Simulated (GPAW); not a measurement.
Entries from a set of simulations; values are calculated unless marked as measured.

## Dielectric function and optical constants of BaF2 (Frankdicksonite)

It takes space group Fm-3m (No. 225, cubic). The conventional cell has a = 6.200 Å, b = 6.200 Å, c = 6.200 Å, α = 90.00°, β = 90.00°, γ = 90.00°. Ba has 8 F at 2.68 Å nearest. Nearest to F lie 4 Ba at 2.68 Å. Farther neighbours and most contacts between anions are not listed.

```
method                                                                                           : DFT, PBE, plane-wave PAW (GPAW data sets), scalar-relativistic, RPA, optical limit
program                                                                                          : GPAW 26.7.0
settings                                                                                         : response mesh 8×8×8, line width 0.15 eV, local field cutoff 50 eV, cutoff 500 eV, RPA kernel
cost                                                                                             : 1 run, 8.6 s in all on 1 thread of Intel Xeon Platinum 8375C at 2.90GHz (Ice Lake), shared host (the runs of this entry)
notes                                                                                            : In this version of GPAW the matrix elements of the optical limit are incomplete, which can lower ε − 1 by up to a tenth where first-row anions or d states rule, and shift it by more in d metals. Excitons and phonon-assisted transitions are missing; PBE gaps are as a rule too small, which pulls the onset down and ε∞ up. Distinct maxima of Im ε, read by a parabola through the highest points, lie at 9.80 eV (3.8) and 11.91 eV (2.4). Spin-orbit coupling is left out although heavy atoms are present.
electronic dielectric constant ε∞, mean over x, y and z (by symmetry where fewer were run) (RPA) : 2.24
main peak of Im epsilon, first axis                                                              : 9.80 eV
```

At this level (PBE, RPA) BaF2 has ε∞ = 2.24 and n = 1.50 at 1550 nm, and Im ε peaks at 9.8 eV. Local fields change the static value along x from 2.46 to 2.24 (-9 %).

[Machine, clock and banner lines and Python warnings are left out of the logs.]

[Logs are printed without paths, hosts, clocks, repeated set-up lines and the standing remarks that a program may print on its own settings, such as how far it seeks lower states.]

[Hosts, paths, dates, database ids (printed as entryN), source tags and the programs' standing remarks are cut or masked in the printed files.]
